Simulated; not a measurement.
# Levels of theory for the phonons of SnSb (Stistaite, R-3m)

Aim: how much do the phonons of SnSb (Stistaite, R-3m) hang on the functional and the potentials, and what does each cost?

Program: an electronic-structure code. Level of theory: DFT PBEsol, scalar-relativistic, plane waves, PAW; PAW set soft_1, in the first sound run; inputs show where later runs differ. Results are calculated unless marked as measured.

The database entry behind the starting cell is an old determination (1935), so it need not match the best structure at ambient conditions.

### Step 1. The structure

It takes space group R-3m (No. 166, trigonal). The conventional cell has a = 4.307 Å, b = 4.307 Å, c = 10.721 Å, α = 90.00°, β = 90.00°, γ = 120.00°. Nearest to Sn lie 6 Sb at 3.06 Å. Nearest to Sb lie 6 Sn at 3.06 Å. Farther neighbours are not listed.

### Step 2. Bringing the structure to rest

Harmonic phonons are second derivatives at a point where the forces vanish, and they are wanted at zero stress, so atoms and cell are relaxed first.

The input, input.yaml:

```yaml
crystal:
  lattice:
    - [2.1534146819, 1.2432745463, 3.5737473948]
    - [-2.1534146819, 1.2432745463, 3.5737473948]
    - [0.0, -2.4865490925, 3.5737473948]
  atoms:
    - { symbol: Sn, position: [0.0, 0.0, 0.0] }
    - { symbol: Sb, position: [0.5, 0.5, 0.5] }
kpoints:
  mp_grid: { grid: [12, 12, 12] }
hamiltonian:
  xc: pbesol
  pseudopotentials: { kind: paw, paw: { folder: soft_1 }, xc_functional: pbe }
scf:
  occupations: { method: gaussian, width: 0.1 }
output:
  forces: true
  stress: true
  eigenvalues: true
  write_density: true
  write_potential: true
  elf: true
  volumetric_format: npy
relax:
  adjacent_minimum: "off"
  f_tol: 0.005
  max_steps: 80
  cell: { stress_tol: 0.05 }
```

On the command line:

```sh
dft run input.yaml --threads 4 --pin off --max-ram 16384MiB --backend cpu --events-out ev --progress --plain --runs-dir out
```

Numbers of over 12 decimals in the logs are rounded to 6 here.

Log:

```text
Engine: dft, aarch64-unknown-linux-gnu
Pseudopotentials: kind: paw
Pseudopotential: Sn, paw, valence charge 14, recommended cutoff 420 eV (normal), soft_1/Sn.paw
Pseudopotential: Sb, paw, valence charge 15, recommended cutoff 420 eV (normal), soft_1/Sb.paw
Functional definition: PBEsol
  exchange = pbesol_x
  correlation = pbesol_c
Crystal: 2 atoms, lattice volume = 57.408 Å³
Basis set: ecut = 420 eV, 1115 PW (Γ), exchange–correlation on 60×60×60 points (8 copies of the dense FFT grid, shifted against one another)
Bands: 19, of which v1, the nominal top of the filled ones, is band 15 counted from 1 (14 counted from 0)
Symmetry: 12 space group operations
Space group: R-3m (ITA 166), of the structure as read, at distance tolerance 3.9e-5 Å
k-points: 189 of 1728
Non-local potential: Sn, projectors of the file, l = 0: 2, l = 1: 2, l = 2: 2, l = 3: 1
Non-local potential: Sb, projectors of the file, l = 0: 2, l = 1: 2, l = 2: 2, l = 3: 1
PAW form: soft (Blöchl's): semilocal exchange-correlation on the pseudo side does not see the compensation charge
PAW frozen core: Sn, regenerated for the run's functional, and the local potential with it (the file was generated under x = pbe(κ = 0.804, μ = 0.219515), c = pbe(β = 0.066725))
PAW frozen core: Sb, regenerated for the run's functional, and the local potential with it (the file was generated under x = pbe(κ = 0.804, μ = 0.219515), c = pbe(β = 0.066725))
PAW one-centre angular grid: Sn, 590 points (default); XC on 64 Gauss nodes
PAW one-centre angular grid: Sb, 590 points (default); XC on 64 Gauss nodes
Initial density: superposition of atomic densities (chi_scale 0.1, normalization cell, long waves kept (reshape's long-wave potential 0.00 eV rms))
Initial wavefunctions: pseudopotential atomic-orbital guess
Functional: x = pbesol(κ = 0.804, μ = 0.123457), c = pbesol(β = 0.046)
SCF iter   1: F=—  HF=-12358.065342 eV  |F-HF|=—  |Δ(HF+E_count)|=         —  Δρ=1.33e-2  dr2=8.30e-2  ethr=3.10e-3  ⟨swp⟩=6.2  Hψ=19176  notcnv=0
preconditioner: auto → Kerker (q_TF=auto, 2.435 Å⁻¹)  [metal: Δε(μ)=0.008 eV  Ē_g=17.444 eV  σ=0.100 eV  W_gap=0.04  n_scr=14 (ndim 8)  ℏωp=21.4 eV  f_vac=0.000  D(μ)=1.10/eV (n_scr^D=8)]
SCF iter   2: F=—  HF=-12358.056261 eV  |F-HF|=—  |Δ(HF+E_count)|=   9.08e-3  Δρ=8.59e-3  dr2=3.43e-2  ethr=2.86e-4  ⟨swp⟩=1.2  Hψ=5203  notcnv=0
SCF iter   3: F=—  HF=-12358.055466 eV  |F-HF|=—  |Δ(HF+E_count)|=   7.95e-4  Δρ=1.36e-3  dr2=1.11e-3  ethr=1.18e-4  ⟨swp⟩=2.0  Hψ=6288  notcnv=0
SCF iter   4: F=—  HF=-12358.055642 eV  |F-HF|=—  |Δ(HF+E_count)|=   1.77e-4  Δρ=3.97e-4  dr2=9.45e-5  ethr=3.82e-6  ⟨swp⟩=2.1  Hψ=5572  notcnv=0
SCF iter   5: F=—  HF=-12358.055670 eV  |F-HF|=—  |Δ(HF+E_count)|=   2.70e-5  Δρ=2.05e-4  dr2=3.32e-5  ethr=3.26e-7  ⟨swp⟩=2.0  Hψ=6212  notcnv=0  defer=4
SCF iter   6: F=—  HF=-12358.055660 eV  |F-HF|=—  |Δ(HF+E_count)|=   9.77e-6  Δρ=5.58e-5  dr2=1.99e-6  ethr=1.15e-7  ⟨swp⟩=2.0  Hψ=5345  notcnv=0  defer=5
SCF iter   7: F=-12358.055659 eV  HF=-12358.055659 eV  |F-HF|=2.39e-8  |Δ(HF+E_count)|=   7.51e-7  Δρ=8.22e-6  dr2=2.98e-8  ethr=3.45e-10  ⟨swp⟩=9.7  Hψ=29745  notcnv=0
SCF 1 converged in 7 iterations: F = -12358.055659 eV  dr2 = 2.98e-8
  greatest PAW one-centre occupation: 0.996 electrons in one spin orbital (limit 2), on the Sb atom at site 1 (counted from 0), in its partial waves of l = 2
relax step   1: F+E_penalty+E_count = -12358.05565897 eV  Δ(F+E_penalty+E_count) = +0.000e0 eV  max|allowed force component| = 3.554e-29 eV/Å  Δτ_max = 0.0000 Å  P = -1.048 GPa  Ω = 57.408 Å³  (7 SCF iters, dr2 threshold 1.00e-7 eV, accepted)
Crystal: 2 atoms, lattice volume = 55.725 Å³
Basis set: ecut = 420 eV, 1067 PW (Γ), exchange–correlation on 60×60×60 points (8 copies of the dense FFT grid, shifted against one another)
Initial density: handed on by an earlier stage of this run
Initial wavefunctions: those handed on with the density
iter 1 solved again at ethr=8.58e-7 eV; its pass at ethr=3.10e-3 eV (dr2=2.49e-4 eV) is discarded
SCF iter   1: F=—  HF=-12358.058259 eV  |F-HF|=—  |Δ(HF+E_count)|=         —  Δρ=6.74e-4  dr2=2.42e-4  ethr=8.58e-7  ⟨swp⟩=2.9  Hψ=25661  notcnv=0
preconditioner: auto → Kerker (q_TF=auto, 2.447 Å⁻¹)  [metal: Δε(μ)=0.028 eV  Ē_g=17.731 eV  σ=0.100 eV  W_gap=0.15  n_scr=14 (ndim 8)  ℏωp=21.7 eV  f_vac=0.000  D(μ)=1.09/eV (n_scr^D=8)]
SCF iter   2: F=—  HF=-12358.058299 eV  |F-HF|=—  |Δ(HF+E_count)|=   4.01e-5  Δρ=4.60e-4  dr2=1.24e-4  ethr=8.33e-7  ⟨swp⟩=1.0  Hψ=3591  notcnv=0
SCF iter   3: F=—  HF=-12358.058319 eV  |F-HF|=—  |Δ(HF+E_count)|=   1.98e-5  Δρ=8.12e-5  dr2=6.09e-6  ethr=4.29e-7  ⟨swp⟩=1.0  Hψ=3591  notcnv=0
SCF iter   4: F=—  HF=-12358.058321 eV  |F-HF|=—  |Δ(HF+E_count)|=   2.01e-6  Δρ=2.94e-5  dr2=7.23e-7  ethr=2.10e-8  ⟨swp⟩=2.0  Hψ=4377  notcnv=0
SCF iter   5: F=-12358.058321 eV  HF=-12358.058321 eV  |F-HF|=4.48e-9  |Δ(HF+E_count)|=   5.47e-9  Δρ=5.72e-6  dr2=1.80e-8  ethr=6.90e-10  ⟨swp⟩=11.0  Hψ=29524  notcnv=0
SCF 2 converged in 5 iterations: F = -12358.058321 eV  dr2 = 1.80e-8
relax step   2: F+E_penalty+E_count = -12358.05832117 eV  Δ(F+E_penalty+E_count) = -2.662e-3 eV  max|allowed force component| = 1.683e-28 eV/Å  Δτ_max = 0.0000 Å  P = +0.701 GPa  Ω = 55.725 Å³  energy of the carried Pulay correction = +1.276e-4 eV  (5 SCF iters, dr2 threshold 2.00e-7 eV, accepted)
Crystal: 2 atoms, lattice volume = 56.369 Å³
Basis set: ecut = 420 eV, 1079 PW (Γ), exchange–correlation on 60×60×60 points (8 copies of the dense FFT grid, shifted against one another)
iter 1 solved again at ethr=2.07e-7 eV; its pass at ethr=3.10e-3 eV (dr2=6.00e-5 eV) is discarded
SCF iter   1: F=—  HF=-12358.059729 eV  |F-HF|=—  |Δ(HF+E_count)|=         —  Δρ=2.52e-4  dr2=3.28e-5  ethr=2.07e-7  ⟨swp⟩=3.0  Hψ=24731  notcnv=0
preconditioner: auto → Kerker (q_TF=auto, 2.442 Å⁻¹)  [metal: Δε(μ)=0.012 eV  Ē_g=17.679 eV  σ=0.100 eV  W_gap=0.07  n_scr=14 (ndim 8)  ℏωp=21.6 eV  f_vac=0.000  D(μ)=1.13/eV (n_scr^D=8)]
SCF iter   2: F=—  HF=-12358.059736 eV  |F-HF|=—  |Δ(HF+E_count)|=   6.61e-6  Δρ=1.71e-4  dr2=1.69e-5  ethr=1.13e-7  ⟨swp⟩=1.0  Hψ=3591  notcnv=0
SCF iter   3: F=—  HF=-12358.059739 eV  |F-HF|=—  |Δ(HF+E_count)|=   2.92e-6  Δρ=2.85e-5  dr2=8.29e-7  ethr=5.83e-8  ⟨swp⟩=1.0  Hψ=3591  notcnv=0
SCF iter   4: F=-12358.059739 eV  HF=-12358.059739 eV  |F-HF|=2.96e-10  |Δ(HF+E_count)|=   2.73e-7  Δρ=8.39e-6  dr2=3.98e-8  ethr=6.90e-10  ⟨swp⟩=11.7  Hψ=28711  notcnv=0
SCF 3 converged in 4 iterations: F = -12358.059739 eV  dr2 = 3.98e-8
relax step   3: F+E_penalty+E_count = -12358.05973906 eV  Δ(F+E_penalty+E_count) = -1.418e-3 eV  max|allowed force component| = 7.573e-29 eV/Å  Δτ_max = 0.0000 Å  P = -0.005 GPa  Ω = 56.369 Å³  energy of the carried Pulay correction = +7.829e-5 eV  (4 SCF iters, dr2 threshold 2.00e-7 eV, accepted)
[...]
relax step   4: F+E_penalty+E_count = -12358.05980664 eV  Δ(F+E_penalty+E_count) = -6.758e-5 eV  max|allowed force component| = 3.353e-29 eV/Å  Δτ_max = 0.0000 Å  P = -0.009 GPa  Ω = 56.373 Å³  energy of the carried Pulay correction = +7.797e-5 eV  (3 SCF iters, dr2 threshold 2.07e-8 eV, accepted)
[...]
relax step   5: F+E_penalty+E_count = -12358.05983740 eV  Δ(F+E_penalty+E_count) = -3.076e-5 eV  max|allowed force component| = 1.146e-28 eV/Å  Δτ_max = 0.0000 Å  P = -0.000 GPa  Ω = 56.366 Å³  energy of the carried Pulay correction = +7.854e-5 eV  (4 SCF iters, dr2 threshold 7.83e-9 eV, accepted)
Initial wavefunctions: pseudopotential atomic-orbital guess (no wavefunctions were taken with the density)
iter 1 solved again at ethr=4.07e-7 eV; its pass at ethr=3.10e-3 eV (dr2=1.18e-4 eV) is discarded
SCF iter   1: F=—  HF=-12358.059758 eV  |F-HF|=—  |Δ(HF+E_count)|=         —  Δρ=1.21e-5  dr2=1.43e-8  ethr=4.07e-7  ⟨swp⟩=3.0  Hψ=29327  notcnv=0
eigensolver tolerance schedule: the retry pair's looser diagonalisation over-reported the residual by 8280.88 of it (diagonalisation noise at an unbounded share of the residual, at the tolerance the schedule requests for it); recorded, not acted on — ethr = c·dr2/N_el stays at c = 1.0e-1
SCF iter   2: F=—  HF=-12358.059760 eV  |F-HF|=—  |Δ(HF+E_count)|=   1.67e-6  Δρ=6.95e-6  dr2=5.29e-9  ethr=4.92e-11  ⟨swp⟩=3.3  Hψ=8516  notcnv=0
SCF iter   3: F=—  HF=-12358.059760 eV  |F-HF|=—  |Δ(HF+E_count)|=   5.41e-9  Δρ=1.80e-6  dr2=1.46e-9  ethr=1.82e-11  ⟨swp⟩=2.0  Hψ=6334  notcnv=0
SCF iter   4: F=—  HF=-12358.059760 eV  |F-HF|=—  |Δ(HF+E_count)|=   1.12e-9  Δρ=8.28e-7  dr2=3.51e-10  ethr=5.03e-12  ⟨swp⟩=2.0  Hψ=5782  notcnv=0
SCF iter   5: F=—  HF=-12358.059760 eV  |F-HF|=—  |Δ(HF+E_count)|=  1.38e-10  Δρ=2.35e-7  dr2=2.74e-11  ethr=1.21e-12  ⟨swp⟩=2.0  Hψ=6335  notcnv=0
SCF iter   6: F=-12358.059760 eV  HF=-12358.059760 eV  |F-HF|=9.09e-12  |Δ(HF+E_count)|=  2.00e-11  Δρ=4.66e-8  dr2=2.45e-12  ethr=1.00e-12  ⟨swp⟩=6.0  Hψ=16222  notcnv=0
SCF 6 converged in 6 iterations: F = -12358.059760 eV  dr2 = 2.45e-12
relax step   6: F+E_penalty+E_count = -12358.05976002 eV  Δ(F+E_penalty+E_count) = +7.738e-5 eV  max|allowed force component| = 8.415e-29 eV/Å  Δτ_max = 0.0000 Å  P = -0.001 GPa  Ω = 56.366 Å³  stress off target by 1.03e-2 GPa  SCF on the basis re-selected at this cell (its energy is not comparable with the rows above)  (6 SCF iters)
basis re-selected at this cell: Δ(F+E_penalty+E_count) = +7.738e-5 eV, ΔP = -0.000 GPa vs the last step (what re-selecting the basis moved, of the pressure what is left beyond the Pulay correction that the steps carried, after the strain that the cell walked since its last selection, with what the two solves' SCF thresholds leave and, on support functions, any second-order correction that the steps lacked; it is no m [...]
SCF converged after 6 iterations
Free energy (F): -12358.059760 eV
Harris-Foulkes:  -12358.059760 eV  (|F-HF|=9.09e-12)
Internal energy: -12358.054033 eV  (E = F + TS)
E sigma→0 (E₀):  -12358.056896 eV
Entropy (-TS):   -0.005727 eV (-2.864 meV/atom)
Fermi energy:    10.408104 eV
--- Per-component energies (eV) ---
  E_band       = -243.532620
  E_kinetic    = 331.566207
  E_local      = -2573.280642  (includes V_loc(G=0)·N_el)
  E_nonlocal   = 538.728628
  E_hartree    = 1156.375030
  E_xc         = -223.092209
  E_vxc        = -171.466588  (∫ρ·V_xc dr)
  E_paw        = -8764.202989  (= ΣΔE_a)
  E_vpaw       = -681.830724  (= ΣTr[D̂ρ^β])
  E_aug_tail   = 0.000423  (compensation charges beyond the density's cutoff)
  E_ewald      = -2824.765175
  E_core_change = 0.616695  (= ΣΔE_core)
  E_smearing   = -0.005727  (= −TS)
  E_closure    = 0.000000  (closes the sum)
  Σ components = -12358.059760   (vs F -12358.059760, Δ=0.00e0)
--- Forces (eV/Å), atoms counted from 1 ---
  atom   1  Sn    -0.00000000    -0.00000000     0.00000000
  atom   2  Sb     0.00000000     0.00000000    -0.00000000
  max |Σ_I F_I| component: 1.68e-28 eV/Å
--- Stress (GPa, compression-positive) ---
        0.004106      -0.000000      -0.000000
       -0.000000       0.004106      -0.000000
       -0.000000      -0.000000      -0.010312
  P = ⅓ Tr σ = -0.0007 GPa (-0.007 kbar)
--- Band table (eV; the first three rows and the last of 189) ---
  k-point 0: bands = [... 11 lower, 8.0964, 9.5832, 9.5928, 9.5928, 15.0115, 15.0115, 15.0145, 15.7990]
  k-point 1: bands = [... 11 lower, 7.3987, 9.5942, 9.6025, 10.1114, 14.5923, 14.5940, 14.6915, 15.6538]
  k-point 2: bands = [... 11 lower, 6.2052, 9.6331, 9.6407, 10.7610, 13.7583, 13.7588, 14.0349, 15.7035]
  k-point 188: bands = [... 11 lower, 2.2013, 10.2198, 10.2198, 11.2849, 11.2849, 11.6425, 12.0421, 19.8298]
--- Relaxed structure (5 steps of the walk, 5 accepted, 1 SCFs on fresh bases) ---
  F+E_penalty+E_count = -12358.05976002 eV   max|allowed force component| = 8.415e-29 eV/Å   (the final SCF, on the basis selected at the relaxed cell)
  cell:  # Å, volume = 56.3657 Å³
    - [2.151293, 1.242050, 3.515808]
    - [-2.151293, 1.242050, 3.515808]
    - [0, -2.484099, 3.515808]
  atoms:
    - { symbol: Sn, position: [0, 0, 0] }
    - { symbol: Sb, position: [0.500000, 0.500000, 0.500000] }
```

It took 15 s on 4 threads of Arm Neoverse V2, shared host; peak memory 0.5 GiB.

The steps of the relaxation:

```tsv
step	energy less that of the first step (eV)	largest force component (eV/Å)	pressure (GPa)	volume (Å³)
1	0.0000	0.0000	-1.05	57.41
2	-0.0027	0.0000	0.70	55.73
3	-0.0041	0.0000	0.00	56.37
4	-0.0041	0.0000	-0.01	56.37
5	-0.0042	0.0000	0.00	56.37
6*	-0.0041	0.0000	0.00	56.37
```

Relaxation steps marked * repeat the geometry before them on a plane-wave basis chosen anew for their cell, so energy and pressure can jump there.

Forces are held to the 12 operations that the run works with; a distortion that breaks them can't arise in this run.

```tsv
cell as run	before	after	change
a (Å)	4.354	4.305	-1.1 %
b (Å)	4.354	4.305	-1.1 %
c (Å)	4.354	4.305	-1.1 %
α (°)	59.29	59.97	+1.1 %
β (°)	59.29	59.97	+1.1 %
γ (°)	59.29	59.97	+1.1 %
volume (Å³/atom)	28.70	28.18	-1.8 %
```

Final coordinates:

```xyz
2
Lattice="2.1513 1.2420 3.5158 -2.1513 1.2420 3.5158 0.0000 -2.4841 3.5158" Properties=species:S:1:pos:R:3 pbc="T T T"
Sn    0.0000    0.0000    0.0000
Sb    0.0000    0.0000    5.2737
```

Numbers from this step:

- pressure: -7.00e-4 GPa
- volume per atom: 28.18 Å³
- gap on the k-mesh: 0 eV

ELF in the ac plane of the conventional cell at fractional y = 0.000, with atoms of Sn and Sb within 0.2 Å of it. It is the smooth field of the valence electrons, not physical close to the nuclei.

Ten even steps from '_' (0.01) to '@' (0.56), each cell a mean:
```
__..==++**==--::--++**++::__
--==++********++********++--
++++****##%%%%%%%%####**++++
----==++##%%%%%%%%%%**==----
....::==##%%@@@@@@%%++--....
____..--**%%@@@@@@##++::..__
____..--++##%%%%##**==::..__
::::::--++********++==--::::
##****++++++++++++++++****##
####%%%%##**++++++**%%%%%%##
--==**%%%%**==--==##%%##++--
....==##%%**::::==##%%**--__
..::++##%%**--::==##%%**--..
++**##%%%%**====++##%%%%**++
%%%%%%%%****++++++**##%%%%%%
++++====++++++++++++++==++++
....::--++********++==::....
____..--++##%%%%%%**==::..__
____..--**%%@@@@@@##++::..__
..::::==##%%@@@@@@%%**--::..
====++**##%%%%%%%%%%**++====
++++****##############**++++
::--++****++====++****++==::
____--++++==::::--++++==..__
```
Columns run along a (4.3 Å), rows up along c (10.5 Å), edges of the conventional cell, whose origin can differ from the input's. Atoms in or near the plane, at fractional coordinates: Sn at (0.00, 0.00), Sb at (0.00, 0.50).

Electrostatic potential energy in the ac plane of the conventional cell at fractional y = 0.000, with atoms of Sn and Sb within 0.2 Å of it. With pseudopotentials it is smooth inside the atoms' cores, unlike the true potential.

Ten even steps from '0' (-28 eV) to '9' (14 eV), each cell a mean:
```
85258999997338
23579999998642
77899988999887
99999888899999
99999888899999
99999988899999
99999988899999
99999888899999
99999888899999
56789999999875
00378999998510
00058999997200
00158999997300
12579999998631
77899988999887
99999888899999
99999888899999
99999988899999
99999988899999
99999888899999
99999888899999
56789999999875
42378999998523
97258999997349
```
Columns run along a (4.3 Å; values clipped at the 3rd and 97th percentile), rows up along c (10.5 Å), edges of the conventional cell, whose origin can differ from the input's. Atoms in or near the plane, at fractional coordinates: Sn at (0.00, 0.00), Sb at (0.00, 0.50).

Valence density in the ac plane of the conventional cell at fractional y = 0.000, with atoms of Sn and Sb within 0.2 Å of it. It is the smooth field of the valence electrons, not physical close to the nuclei.

Values in e/Å³, 24 rows by 14 columns, each cell a mean:
```
 9  6  2  0  0  0  0  0  0  0  0  1  3  7
 2  1  1  0  0  0  0  0  0  0  0  0  1  2
 0  0  0  0  0  0  0  0  0  0  0  0  0  0
 0  0  0  0  0  0  0  0  0  0  0  0  0  0
 0  0  0  0  0  0  0  0  0  0  0  0  0  0
 0  0  0  0  0  0  0  0  0  0  0  0  0  0
 0  0  0  0  0  0  0  0  0  0  0  0  0  0
 0  0  0  0  0  0  0  0  0  0  0  0  0  0
 0  0  0  0  0  0  0  0  0  0  0  0  0  0
 1  0  0  0  0  0  0  0  0  0  0  0  0  1
 5  3  1  0  0  0  0  0  0  0  0  1  2  4
13  8  2  1  0  0  0  0  0  0  0  1  4 11
10  6  2  1  0  0  0  0  0  0  0  1  3  8
 2  1  1  0  0  0  0  0  0  0  0  0  1  2
 0  0  0  0  0  0  0  0  0  0  0  0  0  0
 0  0  0  0  0  0  0  0  0  0  0  0  0  0
 0  0  0  0  0  0  0  0  0  0  0  0  0  0
 0  0  0  0  0  0  0  0  0  0  0  0  0  0
 0  0  0  0  0  0  0  0  0  0  0  0  0  0
 0  0  0  0  0  0  0  0  0  0  0  0  0  0
 0  0  0  0  0  0  0  0  0  0  0  0  0  0
 1  0  0  0  0  0  0  0  0  0  0  0  0  0
 4  3  1  0  0  0  0  0  0  0  0  1  2  4
11  7  2  1  0  0  0  0  0  0  0  1  4  9
```
Columns run along a (4.3 Å), rows up along c (10.5 Å), edges of the conventional cell, whose origin can differ from the input's. Atoms in or near the plane, at fractional coordinates: Sn at (0.00, 0.00), Sb at (0.00, 0.50).

In this step the volume went from 28.70 to 28.18 Å³/atom.

### Step 3. Tight relaxation

Phonons need a cell at rest on their own settings, so the relaxation is repeated with tight tolerances on forces and stress, using the mesh and the filling of the phonon run that follows.

input.yaml, the sections that differ from step 2:

```yaml
crystal:
  lattice:
    - [2.151293004, 1.242049595, 3.5158078423]
    - [-2.151293004, 1.242049595, 3.5158078423]
    - [0.0, -2.4840991899, 3.5158078423]
  atoms:
    - { symbol: Sn, position: [0.0, 0.0, 0.0] }
    - { symbol: Sb, position: [0.5, 0.5, 0.5] }
scf:
  occupations: { method: methfessel_paxton, width: 0.2 }
output:
  forces: true
  stress: true
  eigenvalues: true
relax:
  adjacent_minimum: "off"
  f_tol: 0.001
  max_steps: 60
  cell: { stress_tol: 0.01 }
# kpoints, hamiltonian: as in step 2
```

Log:

```text
[...]
Crystal: 2 atoms, lattice volume = 56.366 Å³
Basis set: ecut = 420 eV, 1067 PW (Γ), exchange–correlation on 60×60×60 points (8 copies of the dense FFT grid, shifted against one another)
Bands: 19, of which v1, the nominal top of the filled ones, is band 15 counted from 1 (14 counted from 0)
Symmetry: 12 space group operations
[...]
k-points: 189 of 1728
[...]
k-point 188: bands = [... 11 lower, 2.2049, 10.2202, 10.2202, 11.2861, 11.2861, 11.6428, 12.0427, 19.8351]
--- Relaxed structure (2 steps of the walk, 2 accepted, 1 SCFs on fresh bases) ---
[...]
cell:  # Å, volume = 56.3553 Å³
    - [2.151427, 1.242127, 3.514723]
    - [-2.151427, 1.242127, 3.514723]
    - [0, -2.484254, 3.514723]
  atoms:
    - { symbol: Sn, position: [0.0, 0.0, 0.0] }
    - { symbol: Sb, position: [0.5, 0.5, 0.500000] }
[key lines of the parts left out:]
SCF converged after 8 iterations
Free energy (F): -12358.057595 eV
Fermi energy:    10.414503 eV
P = ⅓ Tr σ = 0.0044 GPa (0.044 kbar)
```

Run time: 8 s. Hardware: 4 threads; peak memory 0.49 GiB.

Little changed from the start: no atom moved by 0.005 Å and no cell edge by 0.1 %.

Numbers from this step:

* pressure: 0.004429 GPa

The forces vanish by symmetry and the pressure is 0.004 GPa, within the tolerances set. The cell now holds 28.18 Å³/atom. Within 0.01 Å the structure now has space group Fm-3m, not the R-3m of the start.

(Part 1 of 2 ends here.)

[Logs are printed without paths, hosts, clocks, repeated set-up lines and the standing remarks that a program may print on its own settings, such as how far it seeks lower states.]

[Hosts, paths, dates, database ids (printed as entryN), source tags and the programs' standing remarks are cut or masked in the printed files.]
